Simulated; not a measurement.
```cif
data_srzn5
_symmetry_space_group_name_H-M 'Pnma'
_symmetry_Int_Tables_number 62
_cell_length_a 12.9687
_cell_length_b 5.2107
_cell_length_c 6.6495
_cell_angle_alpha 90.000
_cell_angle_beta 90.000
_cell_angle_gamma 90.000
_cell_volume 449.34
loop_
_atom_site_label
_atom_site_type_symbol
_atom_site_symmetry_multiplicity
_atom_site_Wyckoff_symbol
_atom_site_fract_x
_atom_site_fract_y
_atom_site_fract_z
_atom_site_occupancy
Sr1 Sr 4 c 0.91102 0.25000 0.64035 1
Zn1 Zn 4 c 0.52032 0.25000 0.40696 1
Zn2 Zn 4 c 0.21274 0.25000 0.16659 1
Zn3 Zn 4 c 0.20745 0.25000 0.54965 1
Zn4 Zn 8 d 0.35549 0.99994 0.35181 1
_calc_subject 'The energy per atom of SrZn5 (Pnma)'
_calc_method 'plane-wave PAW DFT, r2SCAN; relaxation of a reference phase for chemical potentials; PAW set soft_1'
_calc_program 'unnamed code'
_calc_settings 'cutoff 500 eV, 3×8×6 k-mesh, smearing width 0.05 eV, PAW set soft 1'
_calc_cost '1 run, 11 min in all on 4 threads of Arm Neoverse V1, shared host (the runs of this entry)'
_calc_formation_energy_from_sr_fcc_and_zn_hcp '-0.262 eV/atom'
_calc_volume_per_atom_start_and_end '18.77 and 18.72 Å³'
_calc_cell_vectors_at_the_end_lengths '12.969, 5.211, 6.649 Å'
```

[Logs are printed without paths, hosts, clocks, repeated set-up lines and the standing remarks that a program may print on its own settings, such as how far it seeks lower states.]

[Hosts, paths, dates, database ids (printed as entryN), source tags and the programs' standing remarks are cut or masked in the printed files.]
